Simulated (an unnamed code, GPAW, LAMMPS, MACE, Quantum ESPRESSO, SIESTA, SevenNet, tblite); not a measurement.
**Codes compared on amorphous 28Y2O3-72Al2O3 (mol %) (90 atoms)**

Wanted: errors of other methods on amorphous 28Y2O3-72Al2O3 (mol %) (90 atoms). A plane-wave run serves as the reference.

Main program and level: Quantum ESPRESSO 7.5; Kohn-Sham DFT, PBE, SSSP efficiency 1.3.0 pseudopotentials, plane waves.

**1. The structure**

The cell holds 90 atoms: 10 Y, 26 Al and 54 O. Its edges and angles: a = 10.194 Å, b = 10.194 Å, c = 10.194 Å, α = 90.0°, β = 90.0°, γ = 90.0°. 90 atoms (10 Er, 26 Al, 54 O) placed at random at 4.86 g/cm³, melted at 5000 K for 10 ps at fixed volume with the Morse and Coulomb pair potential with partial charges (Pedone, Malavasi, Menziani, Cormack and Segre, J. Phys. Chem. B 110, 11780 (2006)). Quenched from 5000 K to 300 K at 20 K/ps and fixed volume, held 10 ps at zero pressure, then minimised at fixed cell. Then Er was replaced by Y and the cell scaled by 1.009 (the potential has no terms for the new elements, so the cell is a start for a DFT relaxation).

**2. Plane-wave reference**

File pw.in:

```
&control
  calculation = 'scf'
  pseudo_dir = './pseudo'
  outdir = './tmp'
  disk_io = 'none'
  tprnfor = .true.
  tstress = .true.
/
&system
  ibrav = 0
  nat = 90
  ntyp = 3
  ecutwfc = 60
  ecutrho = 480
  nosym = .true.
  occupations = 'smearing'
  smearing = 'fd'
  degauss = 0.003675
/
&electrons
  conv_thr = 4.5e-07
  electron_maxstep = 100
  mixing_beta = 0.4
  mixing_mode = 'plain'
  diagonalization = 'david'
/
ATOMIC_SPECIES
Y 88.906 Y.upf
Al 26.982 Al.upf
O 15.999 O.upf
CELL_PARAMETERS angstrom
10.19357 0.00000 0.00000
0.00000 10.19357 0.00000
0.00000 0.00000 10.19357
ATOMIC_POSITIONS crystal
Y 0.73258 0.40312 0.69208
Y 0.54627 0.33671 0.47243
Y 0.59786 0.28058 0.03834
Y 0.77624 0.74664 0.71777
Y 0.37244 0.99966 0.52498
Y 0.74421 0.94493 0.96092
Y 0.89728 0.52459 0.95646
Y 0.77495 0.04529 0.54577
Y 0.99293 0.30962 0.51798
Y 0.23906 0.14543 0.05497
Al 0.25138 0.57532 0.44172
Al 0.08531 0.04581 0.37763
[... 74 atom lines left out ...]
O 0.81673 0.95715 0.74333
O 0.15554 0.19670 0.42507
O 0.34911 0.42911 0.43220
O 0.02115 0.80070 0.31687
K_POINTS gamma
```

Launch:

```sh
$ OMP_NUM_THREADS=1 mpirun -np 4 pw.x -in pw.in > output.txt
```

The log of the run:

```text
Program PWSCF
     gamma-point specific algorithms are used
     one sub-group per band group will be used
     scalapack distributed-memory algorithm (size of sub-group:  2*  2 procs)
     Parallelization info
     sticks:   dense  smooth     PW     G-vecs:    dense   smooth      PW
     Min        3541    1772    439               317246   112188   14001
     Max        3544    1773    442               317256   112195   14006
     Sum       14169    7089   1765              1268999   448759   56019
     bravais-lattice index     =            0
     lattice parameter (alat)  =      19.2631  a.u.
     unit-cell volume          =    7147.8516 (a.u.)^3
     number of atoms/cell      =           90
     number of atomic types    =            3
     number of electrons       =       512.00
[... lines left out ...]
     scf convergence threshold =      4.5E-07
[... lines left out ...]
     number of k points=     1  Fermi-Dirac smearing, width (Ry)=  0.0037
[... lines left out ...]
     total energy              =   -4157.68753598 Ry
[... lines left out ...]
     total energy              =   -4164.08412608 Ry
[... lines left out ...]
     total energy              =   -4164.14705320 Ry
[... lines left out ...]
     total energy              =   -4164.20168432 Ry
[... lines left out ...]
     total energy              =   -4164.20168660 Ry
[... lines left out ...]
   -14.3489 -14.3303 -14.2830 -14.2200 -14.1787 -14.1471 -14.1000 -14.0763
[...]
13.3632  13.5178  13.5667  13.6276  13.7256  13.7333  13.8107  13.8445
    13.8844  13.9662  14.0303  14.0753  14.0861  14.1398  14.1916  14.2844
    14.2968  14.3314  14.3600
     the Fermi energy is     8.6691 ev
!    total energy              =   -4164.20168737 Ry
     estimated scf accuracy    <       0.00000021 Ry
     smearing contrib. (-TS)   =       0.00000000 Ry
     internal energy E=F+TS    =   -4164.20168737 Ry
     The total energy is F=E-TS. E is the sum of the following terms:
     one-electron contribution =    -843.59139572 Ry
     hartree contribution      =     732.72715594 Ry
     xc contribution           =    -699.80600815 Ry
     ewald contribution        =   -1938.63611001 Ry
     one-center paw contrib.   =   -1414.89532942 Ry
     convergence has been achieved in  11 iterations
     negative rho (up, down):  4.458E-01 0.000E+00
     Forces acting on atoms (cartesian axes, Ry/au):
     atom    1 type  1   force =     0.01327610   -0.00172219    0.02924950
     atom    2 type  1   force =    -0.01225078    0.00747230   -0.00441926
     atom    3 type  1   force =     0.00751180   -0.00942853   -0.00388905
[...]
atom   89 type  3   force =     0.01262765    0.00075708    0.01382722
     atom   90 type  3   force =     0.04307824    0.00467938   -0.01343760
     Total force =     0.285622     Total SCF correction =     0.000604
     Computing stress (Cartesian axis) and pressure
     negative rho (up, down):  4.458E-01 0.000E+00
          total   stress  (Ry/bohr**3)                   (kbar)     P=       64.34
   0.00045844   0.00000456  -0.00009626           67.44        0.67      -14.16
   0.00000456   0.00031423   0.00009397            0.67       46.22       13.82
  -0.00009626   0.00009397   0.00053940          -14.16       13.82       79.35
     Message from routine punch:
     Nothing written, as per user request (disk_io='none')
```

It took 3 min on 4 MPI ranks of Arm Neoverse V1, shared host; peak memory 3.5 GiB; 12 min of CPU time.

Banners, paths, timers and routine set-up lines are dropped from the logs unmarked, and long logs keep their key lines alone; longer cuts are marked.

Numbers from this run:

```
r.m.s. force component                           : 0.4469 eV/Å
longest force                                    : 1.724 eV/Å
pressure                                         : 6.434 GPa
gap (highest filled to lowest empty level) : 4.028 eV
```

**3. Local order**

g(r), total and by pair (bins of 0.2 Å):

| r (Å) | total | O-O | O-Al | O-Y | Al-Al | Al-Y | Y-Y |
| --- | --- | --- | --- | --- | --- | --- | --- |
| 1.60 | 0.11 | 0.00 | 0.32 | 0.00 | 0.00 | 0.00 | 0.00 |
| 1.80 | 3.15 | 0.00 | 9.08 | 0.00 | 0.00 | 0.00 | 0.00 |
| 2.00 | 0.27 | 0.00 | 0.76 | 0.00 | 0.00 | 0.00 | 0.00 |
| 2.20 | 0.69 | 0.00 | 0.13 | 4.83 | 0.00 | 0.00 | 0.00 |
| 2.40 | 0.58 | 0.15 | 0.11 | 3.65 | 0.00 | 0.00 | 0.00 |
| 2.60 | 0.85 | 1.68 | 0.27 | 0.72 | 0.70 | 0.00 | 0.00 |
| 2.80 | 1.20 | 3.00 | 0.12 | 0.10 | 0.79 | 0.00 | 0.00 |
| 3.00 | 1.33 | 2.19 | 0.36 | 0.26 | 2.76 | 2.16 | 0.92 |
| 3.20 | 1.29 | 1.54 | 0.81 | 0.68 | 2.43 | 2.40 | 0.81 |
| 3.40 | 0.81 | 0.73 | 0.55 | 0.27 | 1.65 | 2.52 | 1.48 |
| 3.60 | 0.98 | 0.76 | 1.21 | 0.60 | 0.58 | 2.00 | 2.71 |
| 3.80 | 0.90 | 0.53 | 1.41 | 0.54 | 0.70 | 1.12 | 1.15 |
| 4.00 | 1.00 | 0.48 | 1.53 | 1.21 | 0.54 | 0.82 | 2.68 |
| 4.20 | 1.06 | 0.60 | 1.54 | 1.55 | 0.85 | 0.45 | 0.50 |
| 4.40 | 0.99 | 0.62 | 1.46 | 1.25 | 0.65 | 0.42 | 0.86 |
| 4.60 | 1.09 | 1.00 | 1.17 | 1.48 | 0.82 | 0.84 | 0.81 |
| 4.80 | 1.03 | 1.09 | 0.99 | 1.19 | 0.93 | 0.98 | 0.00 |
| 5.00 | 0.98 | 1.31 | 0.57 | 1.44 | 1.11 | 0.39 | 0.67 |

Bonds by pair of elements; cutoffs follow the first minimum of g(r), held within bounds set by covalent radii, and pairs that aren't listed don't count as bonded (cutoffs were set anew for this text, so counts can differ from the run's own analysis):

| pair A-B | cutoff (Å) | bonds | mean length (Å) | spread (Å) | shortest (Å) | B about A | A about B |
| --- | --- | --- | --- | --- | --- | --- | --- |
| O-Al | 2.27 | 110 | 1.80 | 0.086 | 1.69 | 2.04 | 4.23 |
| O-Y | 3 | 66 | 2.35 | 0.155 | 2.17 | 1.22 | 6.6 |

How many atoms have how many bonded neighbours:

| element | mean | 2 | 3 | 4 | 5 | 6 | 7 | 8 |
| --- | --- | --- | --- | --- | --- | --- | --- | --- |
| Al | 4.23 | 0 | 0 | 20 | 6 | 0 | 0 | 0 |
| O | 3.26 | 2 | 37 | 14 | 1 | 0 | 0 | 0 |
| Y | 6.6 | 0 | 0 | 0 | 0 | 5 | 4 | 1 |

Oxygen atoms by the number of network formers (Si, P, Ge, B, Al, As, Ga) bound to them:

| network formers bound to O | O atoms | per cent |
| --- | --- | --- |
| 0 | 0 | 0 |
| 1 | 13 | 24.1 |
| 2 | 28 | 51.9 |
| 3 | 11 | 20.4 |
| 4 | 2 | 3.7 |

Network units: each former by its oxygen neighbours and how many of them bridge to another former:

| former | O neighbours | bridging O | atoms |
| --- | --- | --- | --- |
| Al | 4 | 1 | 1 |
| Al | 4 | 3 | 6 |
| Al | 4 | 4 | 13 |
| Al | 5 | 3 | 1 |
| Al | 5 | 4 | 2 |
| Al | 5 | 5 | 3 |

**4. The other programs**

The programs:
- GPAW 26.7.0: PAW with atomic orbitals (LCAO), plane waves or a real-space grid of spacing h.
- MACE: machine-learned potential, published weights.
- SIESTA 5.4.2: numerical atomic orbitals, whose automatically made sets are far from complete, with PseudoDojo norm-conserving potentials that we converted to its format (checked against plane waves on the same files for H, C, O, Si, Ge and Ca alone); labels give functional, basis size, energy shift and mesh cutoff.
- SevenNet: machine-learned potential, published weights.
- tblite 0.8.0: extended tight binding, driven from Python.

All use the same cell and atoms; the electronic-structure runs use the same k-mesh, and an electronic temperature of 580 K (0.05 eV) where levels are smeared.

Differences are against the plane-wave reference, forces as r.m.s. over components; share is that over the reference's r.m.s. force, slope the least-squares factor from reference forces to these. Total energies of different programs have different zeros and aren't compared.

| run | Δ force, r.m.s. (meV/Å) | share (%) | slope | Δ pressure (GPa) | Δ gap (eV) | cores | CPU time | memory (GiB) |
| --- | --- | --- | --- | --- | --- | --- | --- | --- |
| reference | - | - | - | - | - | 4 | 12 min | 3.5 |
| GPAW PBE, LCAO dzp, h 0.18 Å | 180 | 40.2 | 1.250 | - | -0.0921 | 1 | - | - |
| GPAW PBE, LCAO dzp, h 0.22 Å (coarse) | 197 | 44.1 | 1.246 | - | -0.098 | 1 | - | - |
| GPAW PBE, LCAO sz(dzp), h 0.18 Å (coarse) | 459 | 103 | 1.476 | - | -0.540 | 1 | - | - |
| GPAW RPBE, LCAO dzp, h 0.18 Å | 214 | 47.8 | 1.292 | - | 0.0356 | 1 | - | - |
| MACE MPA-0 medium potential | 106 | 23.7 | 0.887 | 0.587 | - | 1 | - | - |
| SIESTA PBE, DZ, shift 0.01 Ry, mesh 500 Ry (coarse) | 400 | 89.5 | 1.470 | 6.00 | -0.133 | 2 | - | - |
| SIESTA PBE, DZP, shift 0.01 Ry, mesh 150 Ry (coarse) | 119 | 26.7 | 1.159 | 1.86 | -0.0463 | 2 | - | - |
| SIESTA PBE, DZP, shift 0.01 Ry, mesh 500 Ry | 116 | 25.9 | 1.159 | 1.87 | -0.0462 | 2 | - | - |
| SevenNet 0 potential | 88.2 | 19.7 | 0.883 | 0.04 | - | 1 | - | - |
| SevenNet l3i5 potential | 78.4 | 17.5 | 0.899 | 0.0904 | - | 1 | - | - |
| tblite GFN1-xTB | 564 | 126 | 0.847 | 6.03 | - | 1 | - | - |

Rows marked coarse were listed beforehand as settings not expected to be converged; some can still land near the reference.

CPU time is summed over cores on a shared host, where runs went side by side, so it is rough. Memory under MPI is the largest rank's times the ranks.

Within one program, basis, potentials and functional, energies share a zero. Each run against its twin at the usual cutoff or grid and solver:

| run | twin | Δ energy (meV/atom) | Δ force, r.m.s. (meV/Å) |
| --- | --- | --- | --- |
| GPAW PBE, LCAO dzp, h 0.22 Å | LCAO dzp, h 0.18 Å | 102 | 94.2 |
| SIESTA PBE, DZP, shift 0.01 Ry, mesh 150 Ry | DZP, shift 0.01 Ry, mesh 500 Ry | 3.41 | 26.7 |

**5. What came out**

- reference r.m.s. force component: 0.447 eV/Å
- nearest in forces: SevenNet l3i5 potential, 18 %
- farthest in forces: tblite GFN1-xTB, 126 %

In words: The PBE runs in local orbitals, coarse settings apart, differ by 26 % (SIESTA PBE, DZP, shift 0.01 Ry, mesh 500 Ry) to 40 % (GPAW PBE, LCAO dzp, h 0.18 Å); basis, grid and potentials can all enter. Tight binding differs by 126 % (tblite GFN1-xTB); it is another model, with fitted parameters of its own, and the xTB methods hold dispersion. Machine-learned potentials differ by 18 % (SevenNet l3i5 potential) to 24 % (MACE MPA-0 medium potential); they were trained on other programs' data. Rows with another functional or a dispersion term differ by 48 % (GPAW RPBE, LCAO dzp, h 0.18 Å), which mixes the change of model with differences of basis and potentials. Runs with settings chosen to be coarse differ by 27 % (SIESTA PBE, DZP, shift 0.01 Ry, mesh 150 Ry) to 103 % (GPAW PBE, LCAO sz(dzp), h 0.18 Å), their programs' other errors included. SIESTA PBE, DZP, shift 0.01 Ry, mesh 150 Ry: its pressure misses by +1.9 GPa. GPAW PBE, LCAO dzp, h 0.18 Å stiffens the forces by a factor of 1.25 while following their directions (correlation 0.970). At the same functional, gaps differ from the reference's 4.03 eV by between -0.54 and -0.05 eV. In pressure, SIESTA PBE, DZ, shift 0.01 Ry, mesh 500 Ry misses by +6.0 GPa, at the same functional. In the reference: filled and empty levels are parted by 4.03 eV (on the run's k-points); a semilocal functional tends to put such gaps too low. In a disordered cell it changes from sample to sample, and tail or defect levels can set it. In the reference: for some of the pairs, g(r) has its first main peak near 2.8 Å (O-O), 1.8 Å (O-Al), 2.3 Å (O-Y) and 3.1 Å (Al-Al). Periodic xTB results under one method name differ between programs and library versions. The reference's pressure holds the uncorrected Pulay stress of its 60 Ry basis, so small pressure differences, and their order, may be the reference's own error. Machine-learned potentials mimic data converged in k, so the reference's own k-point error enters their differences. The quench rate of 20 K/ps is many orders above laboratory rates, so the cell is likely richer in defects and strain than a real sample. The network of bonds at the start is that of the classical potential that made the cell, and needn't be the one that DFT or experiment would give. The reference's stress is far from hydrostatic: its diagonal is 6.7, 4.6, 7.9 GPa, compression counted positive. The reference's pressure of 6.4 GPa belongs to a cell and atoms that aren't relaxed at this level. The electronic-structure runs sample only Γ, in a cell whose shortest periodic width is 10 Å.

[Also dropped from logs without a mark: logging warnings of Python, and SIESTA's first energy breakdown and zero terms.]

[Logs are printed without paths, hosts, clocks, repeated set-up lines and the standing remarks that a program may print on its own settings, such as how far it seeks lower states.]

[Hosts, paths, dates, database ids (printed as entryN), source tags and the programs' standing remarks are cut or masked in the printed files.]
